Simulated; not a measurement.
**The vacancy V_S in MgSc2S4 (Fd-3m) at charge +2**

How does the lattice of MgSc2S4 (Fd-3m) respond to V_S at charge +2, and which states lie at the filling edge? The model is a cell of 56 host atoms with 1 S taken out.

Program: an electronic-structure code. Level of theory: plane-wave PAW DFT, PBEsol; relaxation and single points of a defect supercell at fixed charge in a uniform background. Results are calculated unless marked as measured.

**1. The starting structure**

The cell holds 55 atoms: 8 Mg, 16 Sc and 31 S. Its edges and angles: a = 10.581 Å, b = 10.581 Å, c = 10.581 Å, α = 90.0°, β = 90.0°, γ = 90.0°. It derives from MgSc2S4 (space group Fd-3m). Nearest the centre at fractional (0.383, 0.617, 0.617): Mg6 at 2.44 Å, Sc12 at 2.56 Å, Sc13 at 2.56 Å, Sc18 at 2.56 Å, S54 at 3.50 Å, S39 at 3.50 Å, S40 at 3.50 Å, S47 at 3.74 Å. The cell carries charge +2.

Known beforehand: the electronic dielectric constant, 6.61, and the static one, 15.67, from a response run on this crystal (DFPT, PBEsol) at that run's own cell.

The cell's shortest repeat is 10.6 Å.

**2. Geometry, PBEsol**

Each atom starts 0.05 Å or so off its site in a random direction: a symmetric start keeps its symmetry, and would miss off-centre moves and Jahn–Teller distortions. Forces are taken at one point at (¼, ¼, ¼). The cell holds 2 electrons fewer than the neutral one, with a uniform background that keeps it neutral on the whole.

Input file qp2.relax/input.yaml:

```yaml
crystal:
  lattice:
    - [10.58071308, 0.0, 0.0]
    - [0.0, 10.58071308, 0.0]
    - [0.0, 0.0, 10.58071308]
  atoms:
    - { symbol: Mg, position: [0.0, 0.0, 0.0] }
    - { symbol: Mg, position: [0.0, 0.5, 0.5] }
    - { symbol: Mg, position: [0.5, 0.0, 0.5] }
    - { symbol: Mg, position: [0.5, 0.5, 0.0] }
    - { symbol: Mg, position: [0.25, 0.25, 0.25] }
    - { symbol: Mg, position: [0.25, 0.75, 0.75] }
    - { symbol: Mg, position: [0.75, 0.25, 0.75] }
    - { symbol: Mg, position: [0.75, 0.75, 0.25] }
    - { symbol: Sc, position: [0.125, 0.125, 0.625] }
    - { symbol: Sc, position: [0.125, 0.625, 0.125] }
    - { symbol: Sc, position: [0.625, 0.125, 0.125] }
    - { symbol: Sc, position: [0.625, 0.625, 0.625] }
    - { symbol: Sc, position: [0.375, 0.375, 0.625] }
    - { symbol: Sc, position: [0.375, 0.875, 0.125] }
    - { symbol: Sc, position: [0.875, 0.375, 0.125] }
    - { symbol: Sc, position: [0.875, 0.875, 0.625] }
    - { symbol: Sc, position: [0.375, 0.125, 0.875] }
    - { symbol: Sc, position: [0.375, 0.625, 0.375] }
    - { symbol: Sc, position: [0.875, 0.125, 0.375] }
    - { symbol: Sc, position: [0.875, 0.625, 0.875] }
    - { symbol: Sc, position: [0.125, 0.375, 0.875] }
    - { symbol: Sc, position: [0.125, 0.875, 0.375] }
    - { symbol: Sc, position: [0.625, 0.375, 0.375] }
    - { symbol: Sc, position: [0.625, 0.875, 0.875] }
    - { symbol: S, position: [0.38308278, 0.11691722, 0.11691722] }
    - { symbol: S, position: [0.88308278, 0.11691722, 0.61691722] }
    - { symbol: S, position: [0.88308278, 0.61691722, 0.11691722] }
    - { symbol: S, position: [0.36691722, 0.36691722, 0.86691722] }
    - { symbol: S, position: [0.36691722, 0.86691722, 0.36691722] }
    - { symbol: S, position: [0.86691722, 0.36691722, 0.36691722] }
    - { symbol: S, position: [0.86691722, 0.86691722, 0.86691722] }
    - { symbol: S, position: [0.36691722, 0.13308278, 0.63308278] }
    - { symbol: S, position: [0.36691722, 0.63308278, 0.13308278] }
    - { symbol: S, position: [0.86691722, 0.13308278, 0.13308278] }
    - { symbol: S, position: [0.86691722, 0.63308278, 0.63308278] }
    - { symbol: S, position: [0.11691722, 0.11691722, 0.38308278] }
    - { symbol: S, position: [0.11691722, 0.61691722, 0.88308278] }
    - { symbol: S, position: [0.61691722, 0.11691722, 0.88308278] }
    - { symbol: S, position: [0.61691722, 0.61691722, 0.38308278] }
    - { symbol: S, position: [0.38308278, 0.38308278, 0.38308278] }
    - { symbol: S, position: [0.38308278, 0.88308278, 0.88308278] }
    - { symbol: S, position: [0.88308278, 0.38308278, 0.88308278] }
    - { symbol: S, position: [0.88308278, 0.88308278, 0.38308278] }
    - { symbol: S, position: [0.13308278, 0.36691722, 0.63308278] }
    - { symbol: S, position: [0.13308278, 0.86691722, 0.13308278] }
    - { symbol: S, position: [0.63308278, 0.36691722, 0.13308278] }
    - { symbol: S, position: [0.63308278, 0.86691722, 0.63308278] }
    - { symbol: S, position: [0.13308278, 0.13308278, 0.86691722] }
    - { symbol: S, position: [0.13308278, 0.63308278, 0.36691722] }
    - { symbol: S, position: [0.63308278, 0.13308278, 0.36691722] }
    - { symbol: S, position: [0.63308278, 0.63308278, 0.86691722] }
    - { symbol: S, position: [0.11691722, 0.38308278, 0.11691722] }
    - { symbol: S, position: [0.11691722, 0.88308278, 0.61691722] }
    - { symbol: S, position: [0.61691722, 0.38308278, 0.61691722] }
    - { symbol: S, position: [0.61691722, 0.88308278, 0.11691722] }
  host:
    repeats: [1, 1, 1]
    atoms:
      - { symbol: Mg, position: [0.0, 0.0, 0.0] }
      - { symbol: Mg, position: [0.0, 0.5, 0.5] }
      # ... 54 more atoms of the perfect host
total_charge: 2
basis:
  ecutwfc: 420
  xc_grid: 2
hamiltonian:
  xc: pbesol
kpoints:
  mp_grid: { grid: [1, 1, 1], shift: [0.25, 0.25, 0.25] }
scf:
  occupations: { method: fixed }
  max_iter: 60
output:
  forces: true
  charged_corrections:
    epsilon: 6.61
    static_epsilon: 15.67
    defect_position: [0.383083, 0.616917, 0.616917]
relax:
  f_tol: 0.02
  max_steps: 80
  random_displacement: { amplitude: 0.05, seed: 6362 }
checkpoint:
  write: "../qp2.relax.run"
  compress: false
  write_wavefunctions: true
  write_every: 100000
```

Run with:

```bash
dft run input.yaml --threads 4 --pin off --max-ram 7536MiB --backend cpu --events-out ev --progress --plain --runs-dir out
```

Numbers of over 12 decimals in the logs are rounded to 6 here.

The program printed:

```text
[... repeated set-up lines and file paths are left out, and long positions are rounded to six places ...]
Engine: dft, aarch64-unknown-linux-gnu
Pseudopotentials: kind: paw
Pseudopotential: Mg, paw, valence charge 10, recommended cutoff 420 eV (normal), Mg.paw
Pseudopotential: Sc, paw, valence charge 11, recommended cutoff 420 eV (normal), Sc.paw
Pseudopotential: S, paw, valence charge 6, recommended cutoff 420 eV (normal), S.paw
Functional definition: PBEsol
  exchange = pbesol_x
  correlation = pbesol_c
Crystal: 55 atoms, lattice volume = 1184.527 Å³
Basis set: ecut = 420 eV, 23031 PW (Γ), exchange–correlation on 144×144×144 points (8 copies of the dense FFT grid, shifted against one another)
Bands: 275, of which v1, the nominal top of the filled ones, is band 220 counted from 1 (219 counted from 0)
Symmetry: 1 space group operations
k-points: 1
Non-local potential: Mg, projectors of the file, l = 0: 3, l = 1: 2, l = 2: 1
Non-local potential: Sc, projectors of the file, l = 0: 3, l = 1: 2, l = 2: 3, l = 3: 1
Non-local potential: S, projectors of the file, l = 0: 2, l = 1: 2, l = 2: 2
PAW form: soft (Blöchl's): semilocal exchange-correlation on the pseudo side does not see the compensation charge
PAW frozen core: Mg, regenerated for the run's functional, and the local potential with it (the file was generated under x = pbe(κ = 0.804, μ = 0.219515), c = pbe(β = 0.066725))
PAW frozen core: Sc, regenerated for the run's functional, and the local potential with it (the file was generated under x = pbe(κ = 0.804, μ = 0.219515), c = pbe(β = 0.066725))
PAW frozen core: S, regenerated for the run's functional, and the local potential with it (the file was generated under x = pbe(κ = 0.804, μ = 0.219515), c = pbe(β = 0.066725))
PAW one-centre angular grid: Mg, 110 points (default); XC on 64 Gauss nodes
PAW one-centre angular grid: Sc, 590 points (default); XC on 64 Gauss nodes
PAW one-centre angular grid: S, 110 points (default); XC on 64 Gauss nodes
Initial density: superposition of atomic densities (neutral atoms scaled as one to the charged cell's electrons: chi_scale 0, normalization atom), corrected by the library's trained network
Initial wavefunctions: pseudopotential atomic-orbital guess
Functional: x = pbesol(κ = 0.804, μ = 0.123457), c = pbesol(β = 0.046)
SCF iter   1: F=—  HF=-76621.776870 eV  |F-HF|=—  |Δ(HF+E_count)|=         —  Δρ=1.02e-2  dr2=3.81e0  ethr=1.77e-3  ⟨swp⟩=5.0  Hψ=858  notcnv=0  defer=51
preconditioner: auto → Resta (q_TF=auto, 2.313 Å⁻¹)  ε∞=6.5  [insulator: Δε(μ)=1.202 eV  Ē_g=7.245 eV  n_scr=250 (ndim 8)  ℏωp=17.0 eV  f_vac=0.021  ε∞_Penn≈6.5]
SCF iter   2: F=—  HF=-76621.055249 eV  |F-HF|=—  |Δ(HF+E_count)|=   7.22e-1  Δρ=4.05e-3  dr2=7.98e-1  ethr=8.65e-4  ⟨swp⟩=3.0  Hψ=332  notcnv=0  defer=53
SCF iter   3: F=—  HF=-76620.895966 eV  |F-HF|=—  |Δ(HF+E_count)|=   1.59e-1  Δρ=2.19e-3  dr2=2.44e-1  ethr=1.81e-4  ⟨swp⟩=4.0  Hψ=229  notcnv=0  defer=53
SCF iter   4: F=—  HF=-76620.840377 eV  |F-HF|=—  |Δ(HF+E_count)|=   5.56e-2  Δρ=6.76e-4  dr2=1.10e-2  ethr=5.54e-5  ⟨swp⟩=4.0  Hψ=425  notcnv=0  defer=53
SCF iter   5: F=—  HF=-76620.841165 eV  |F-HF|=—  |Δ(HF+E_count)|=   7.88e-4  Δρ=3.85e-4  dr2=3.91e-3  ethr=2.51e-6  ⟨swp⟩=2.0  Hψ=508  notcnv=0  defer=53
SCF iter   6: F=—  HF=-76620.841700 eV  |F-HF|=—  |Δ(HF+E_count)|=   5.35e-4  Δρ=1.64e-4  dr2=9.25e-4  ethr=8.88e-7  ⟨swp⟩=3.0  Hψ=439  notcnv=0  defer=53
SCF iter   7: F=—  HF=-76620.841705 eV  |F-HF|=—  |Δ(HF+E_count)|=   4.79e-6  Δρ=4.77e-5  dr2=5.46e-5  ethr=2.10e-7  ⟨swp⟩=2.0  Hψ=398  notcnv=0  defer=53
SCF iter   8: F=-76620.841722 eV  HF=-76620.841726 eV  |F-HF|=4.27e-6  |Δ(HF+E_count)|=   2.16e-5  Δρ=2.10e-5  dr2=9.88e-6  ethr=2.27e-9  ⟨swp⟩=4.0  Hψ=891  notcnv=0
SCF 1 converged in 8 iterations: F = -76620.841722 eV  dr2 = 9.88e-6
  greatest PAW one-centre occupation: 1.000 electrons in one spin orbital (limit 2), on the Mg atom at site 6 (counted from 0), in its partial waves of l = 0
relax step   1: F+E_penalty+E_count = -76620.84172186 eV  Δ(F+E_penalty+E_count) = +0.000e0 eV  max|allowed force component| = 2.415e0 eV/Å  Δτ_max = 0.0000 Å  (8 SCF iters, dr2 threshold 1.00e-5 eV, accepted)
[... the SCF cycles and remarks between the steps are left out from here to the last step ...]
relax step   2: F+E_penalty+E_count = -76622.39479758 eV  Δ(F+E_penalty+E_count) = -1.553e0 eV  max|allowed force component| = 7.047e-1 eV/Å  Δτ_max = 0.1949 Å  (6 SCF iters, dr2 threshold 1.00e-4 eV, accepted)
relax step   3: F+E_penalty+E_count = -76622.91083576 eV  Δ(F+E_penalty+E_count) = -5.160e-1 eV  max|allowed force component| = 3.425e-1 eV/Å  Δτ_max = 0.1950 Å  (7 SCF iters, dr2 threshold 3.10e-5 eV, accepted)
relax step   4: F+E_penalty+E_count = -76623.06941341 eV  Δ(F+E_penalty+E_count) = -1.586e-1 eV  max|allowed force component| = 2.047e-1 eV/Å  Δτ_max = 0.1950 Å  (8 SCF iters, dr2 threshold 9.99e-6 eV, accepted)
relax step   5: F+E_penalty+E_count = -76623.13724002 eV  Δ(F+E_penalty+E_count) = -6.783e-2 eV  max|allowed force component| = 1.447e-1 eV/Å  Δτ_max = 0.1950 Å  (7 SCF iters, dr2 threshold 9.90e-6 eV, accepted)
relax step   6: F+E_penalty+E_count = -76623.18911119 eV  Δ(F+E_penalty+E_count) = -5.187e-2 eV  max|allowed force component| = 1.190e-1 eV/Å  Δτ_max = 0.1930 Å  (7 SCF iters, dr2 threshold 7.48e-6 eV, accepted)
relax step   7: F+E_penalty+E_count = -76623.24240639 eV  Δ(F+E_penalty+E_count) = -5.330e-2 eV  max|allowed force component| = 1.281e-1 eV/Å  Δτ_max = 0.1951 Å  (7 SCF iters, dr2 threshold 7.07e-6 eV, accepted)
relax step   8: F+E_penalty+E_count = -76623.29438145 eV  Δ(F+E_penalty+E_count) = -5.198e-2 eV  max|allowed force component| = 1.152e-1 eV/Å  Δτ_max = 0.1951 Å  (7 SCF iters, dr2 threshold 1.11e-5 eV, accepted)
relax step   9: F+E_penalty+E_count = -76623.33946606 eV  Δ(F+E_penalty+E_count) = -4.508e-2 eV  max|allowed force component| = 8.867e-2 eV/Å  Δτ_max = 0.1913 Å  (6 SCF iters, dr2 threshold 1.08e-5 eV, accepted)
relax step  10: F+E_penalty+E_count = -76623.35657920 eV  Δ(F+E_penalty+E_count) = -1.711e-2 eV  max|allowed force component| = 5.663e-2 eV/Å  Δτ_max = 0.1202 Å  (6 SCF iters, dr2 threshold 4.66e-6 eV, accepted)
relax step  11: F+E_penalty+E_count = -76623.35279615 eV  Δ(F+E_penalty+E_count) = +3.783e-3 eV  max|allowed force component| = 7.936e-2 eV/Å  Δτ_max = 0.1407 Å  (7 SCF iters, dr2 threshold 1.31e-6 eV, rejected (line search))
relax step  12: F+E_penalty+E_count = -76623.36134271 eV  Δ(F+E_penalty+E_count) = -4.764e-3 eV  max|allowed force component| = 2.179e-2 eV/Å  Δτ_max = 0.0690 Å  (8 SCF iters, accepted)
relax step  13: F+E_penalty+E_count = -76623.36084269 eV  Δ(F+E_penalty+E_count) = +5.000e-4 eV  max|allowed force component| = 3.220e-2 eV/Å  Δτ_max = 0.0151 Å  (6 SCF iters, rejected (line search))
SCF iter   1: F=—  HF=-76623.361215 eV  |F-HF|=—  |Δ(HF+E_count)|=         —  Δρ=3.81e-4  dr2=1.39e-3  ethr=2.81e-6  ⟨swp⟩=5.0  Hψ=556  notcnv=0  defer=53
SCF iter   2: F=—  HF=-76623.361009 eV  |F-HF|=—  |Δ(HF+E_count)|=   2.06e-4  Δρ=2.01e-4  dr2=3.30e-4  ethr=3.17e-7  ⟨swp⟩=2.0  Hψ=439  notcnv=0  defer=53
SCF iter   3: F=—  HF=-76623.360978 eV  |F-HF|=—  |Δ(HF+E_count)|=   3.16e-5  Δρ=3.40e-5  dr2=1.62e-5  ethr=7.50e-8  ⟨swp⟩=2.0  Hψ=439  notcnv=0  defer=49
SCF iter   4: F=—  HF=-76623.361725 eV  |F-HF|=—  |Δ(HF+E_count)|=   7.48e-4  Δρ=1.15e-5  dr2=2.51e-6  ethr=3.68e-9  ⟨swp⟩=2.0  Hψ=439  notcnv=0  defer=49
SCF iter   5: F=—  HF=-76623.361726 eV  |F-HF|=—  |Δ(HF+E_count)|=   7.61e-7  Δρ=3.66e-6  dr2=3.57e-7  ethr=5.70e-10  ⟨swp⟩=2.0  Hψ=401  notcnv=0  defer=49
SCF iter   6: F=-76623.361726 eV  HF=-76623.361726 eV  |F-HF|=1.78e-9  |Δ(HF+E_count)|=   1.93e-7  Δρ=1.68e-6  dr2=6.93e-8  ethr=2.27e-11  ⟨swp⟩=4.0  Hψ=888  notcnv=0
SCF 14 converged in 6 iterations: F = -76623.361726 eV  dr2 = 6.93e-8
relax step  14: F+E_penalty+E_count = -76623.36172629 eV  Δ(F+E_penalty+E_count) = -3.836e-4 eV  max|allowed force component| = 1.161e-2 eV/Å  Δτ_max = 0.0073 Å  (6 SCF iters, accepted)
NSCF: frozen V_eff on 1 k-points
the band table was solved once a step of the walk had ended and its energy, with any forces and stress, was formed, with the checks that follow a solve (1152 applications of the Hamiltonian). They found nothing against the state; [...]
SCF converged after 6 iterations
Free energy (F): -76623.361726 eV
Harris-Foulkes:  -76623.361726 eV  (|F-HF|=1.78e-9)
Internal energy: -76623.361726 eV  (E = F + TS)
E sigma→0 (E₀):  -76623.361726 eV
Fermi energy:    5.566679 eV
--- Per-component energies (eV) ---
  E_band       = -5910.971374
  E_kinetic    = 8110.547234
  E_local      = -34555.629991  (includes V_loc(G=0)·N_el)
  E_nonlocal   = 2942.819355
  E_hartree    = 12439.724925
  E_xc         = -4883.091020
  E_vxc        = -5089.730147  (∫ρ·V_xc dr)
  E_paw        = -35256.188003  (= ΣΔE_a)
  E_vpaw       = -2198.425372  (= ΣTr[D̂ρ^β])
  E_aug_tail   = 0.000194  (compensation charges beyond the density's cutoff)
  E_ewald      = -25426.000148
  E_core_change = 4.455727  (= ΣΔE_core)
  E_smearing   = -0.000000  (= −TS)
  E_closure    = -0.000000  (closes the sum)
  E_deformation_potential = 26.611695  (in the stress; not in F)
  Σ components = -76623.361726   (vs F -76623.361726, Δ=0.00e0)
--- Forces (eV/Å), atoms counted from 1 ---
  atom   1  Mg    -0.01161106     0.00636725     0.00901122
  atom   2  Mg    -0.00330000    -0.00027168    -0.00031028
  [... 3 atoms left out ...]
  atom   6  Mg     0.00329019    -0.00677855    -0.00452654
  [... 5 atoms left out ...]
  atom  12  Sc     0.00025585     0.00086544     0.00043236
  atom  13  Sc     0.00039412    -0.00008732    -0.00167670
  [... 4 atoms left out ...]
  atom  18  Sc     0.00043752    -0.00117381     0.00049991
  [... 9 atoms left out ...]
  atom  28  S     -0.00231059    -0.00029704    -0.00183358
  [... 10 atoms left out ...]
  atom  39  S     -0.00207204    -0.00190487     0.00134050
  atom  40  S      0.00217316     0.00220100     0.00216253
  [... 3 atoms left out ...]
  atom  44  S      0.00192369    -0.00048002     0.00262741
  [... 4 atoms left out ...]
  atom  49  S      0.00218454     0.00326923    -0.00043362
  [... 4 atoms left out ...]
  atom  54  S     -0.00202742     0.00128372    -0.00202624
  [... 1 atom left out ...]
  max |Σ_I F_I| component: 1.27e-4 eV/Å
--- Charged-cell corrections in eV (Makov–Payne, q = +2.000 e, ε = 15.670) ---
  F (periodic)     = -76623.361726  (uncorrected; the corrections below are reported, never added to it)
  E_corr1          = +0.492836  (monopole, q²α_M/2εL)
  F Makov-Payne    = -76622.868890  (F + E_corr1; no measured alignment; for a localised charge, not one spread in a band: unchecked)
  no potential alignment in this run, which stands beside a crystal: run the host's input off dft write-host-input, and read the two finished runs by dft place-levels (neither reads a slab, a wire or a sheet, whose cell leaves a vacuum)
--- Band table (eV) ---
  k-point 0: bands = ["-69.0467", "-68.5942", "-68.5905", "-68.5905", [... 267 left out ...] "9.8299", "9.8355", "9.8926", "9.9047"]
--- Relaxed structure (14 steps of the walk, 12 accepted, 0 SCFs on fresh bases) ---
  F+E_penalty+E_count = -76623.36172629 eV   max|allowed force component| = 1.161e-2 eV/Å
  atoms:
    - { symbol: Mg, position: [-0.011658, 0.011759, 0.011969] }
    - { symbol: Mg, position: [0.010780, 0.495247, 0.495541] }
    [... 3 atoms left out ...]
    - { symbol: Mg, position: [0.159471, 0.840108, 0.840367] }
    [... 5 atoms left out ...]
    - { symbol: Sc, position: [0.658260, 0.625266, 0.625563] }
    - { symbol: Sc, position: [0.375066, 0.340443, 0.625355] }
    [... 4 atoms left out ...]
    - { symbol: Sc, position: [0.375066, 0.625049, 0.340720] }
    [... 9 atoms left out ...]
    - { symbol: S, position: [0.367137, 0.361076, 0.861673] }
    [... 10 atoms left out ...]
    - { symbol: S, position: [0.609486, 0.620994, 0.391080] }
    - { symbol: S, position: [0.379184, 0.391228, 0.391527] }
    [... 3 atoms left out ...]
    - { symbol: S, position: [0.138394, 0.360523, 0.632903] }
    [... 4 atoms left out ...]
    - { symbol: S, position: [0.138392, 0.632603, 0.360811] }
    [... 4 atoms left out ...]
    - { symbol: S, position: [0.609487, 0.390785, 0.621297] }
    [... 1 atom left out ...]
```

The job ended after 2.5 min (4 threads of Arm Neoverse V2, shared host; peak memory 2 GiB; 9.5 min of CPU time).

Step by step:

```
step  energy less that of the first step (eV)  largest force component (eV/Å)
   1                                   0.0000                          2.4149
   2                                  -1.5531                          0.7047
   3                                  -2.0691                          0.3425
   4                                  -2.2277                          0.2047
   5                                  -2.2955                          0.1447
   6                                  -2.3474                          0.1190
   7                                  -2.4007                          0.1281
   8                                  -2.4527                          0.1152
   9                                  -2.4977                          0.0887
  10                                  -2.5149                          0.0566
  11                                  -2.5111                          0.0794
  12                                  -2.5196                          0.0218
  13                                  -2.5191                          0.0322
  14                                  -2.5200                          0.0116
```

Relaxation steps 11, 13 were tried and not accepted.

The atoms that moved most (Å, from the sites as typed, ahead of the random displacement, the mean shift of all atoms taken out):

```
atom      dx      dy      dz  length
 Mg6  -0.957   0.953   0.953   1.653
Sc18   0.001   0.000  -0.366   0.366
Sc13   0.001  -0.366   0.000   0.366
Sc12   0.352   0.002   0.002   0.352
 Mg1  -0.123   0.124   0.123   0.213
 S33  -0.001   0.004  -0.207   0.207
 S32  -0.001  -0.207   0.004   0.207
 S35   0.196   0.002   0.002   0.196
```

The largest force component ends at 0.0116 eV/Å, within the tolerance of 0.02 eV/Å. The energy fell by 2.52 eV, counted from the randomly displaced start.

The atoms nearest to the centre after the run:

```
atom  distance (Å)
Sc12         2.914
Sc18         2.925
Sc13         2.928
 S40         3.375
 S39         3.384
 S54         3.386
 S29         3.746
 S28         3.750
 S49         3.751
 S47         3.753
 S44         3.754
 S51         3.755
```

(Part 1 of 2 ends here.)

[Logs are printed without paths, hosts, clocks, repeated set-up lines and the standing remarks that a program may print on its own settings, such as how far it seeks lower states.]

[Hosts, paths, dates, database ids (printed as entryN), source tags and the programs' standing remarks are cut or masked in the printed files.]

[A defect's name tells the site on which it was built; relaxed atoms can leave that site.]

[For some hosts the program warned that the k-mesh of the response run may be too coarse for force constants and the static dielectric constant; such warnings are not shown here.]
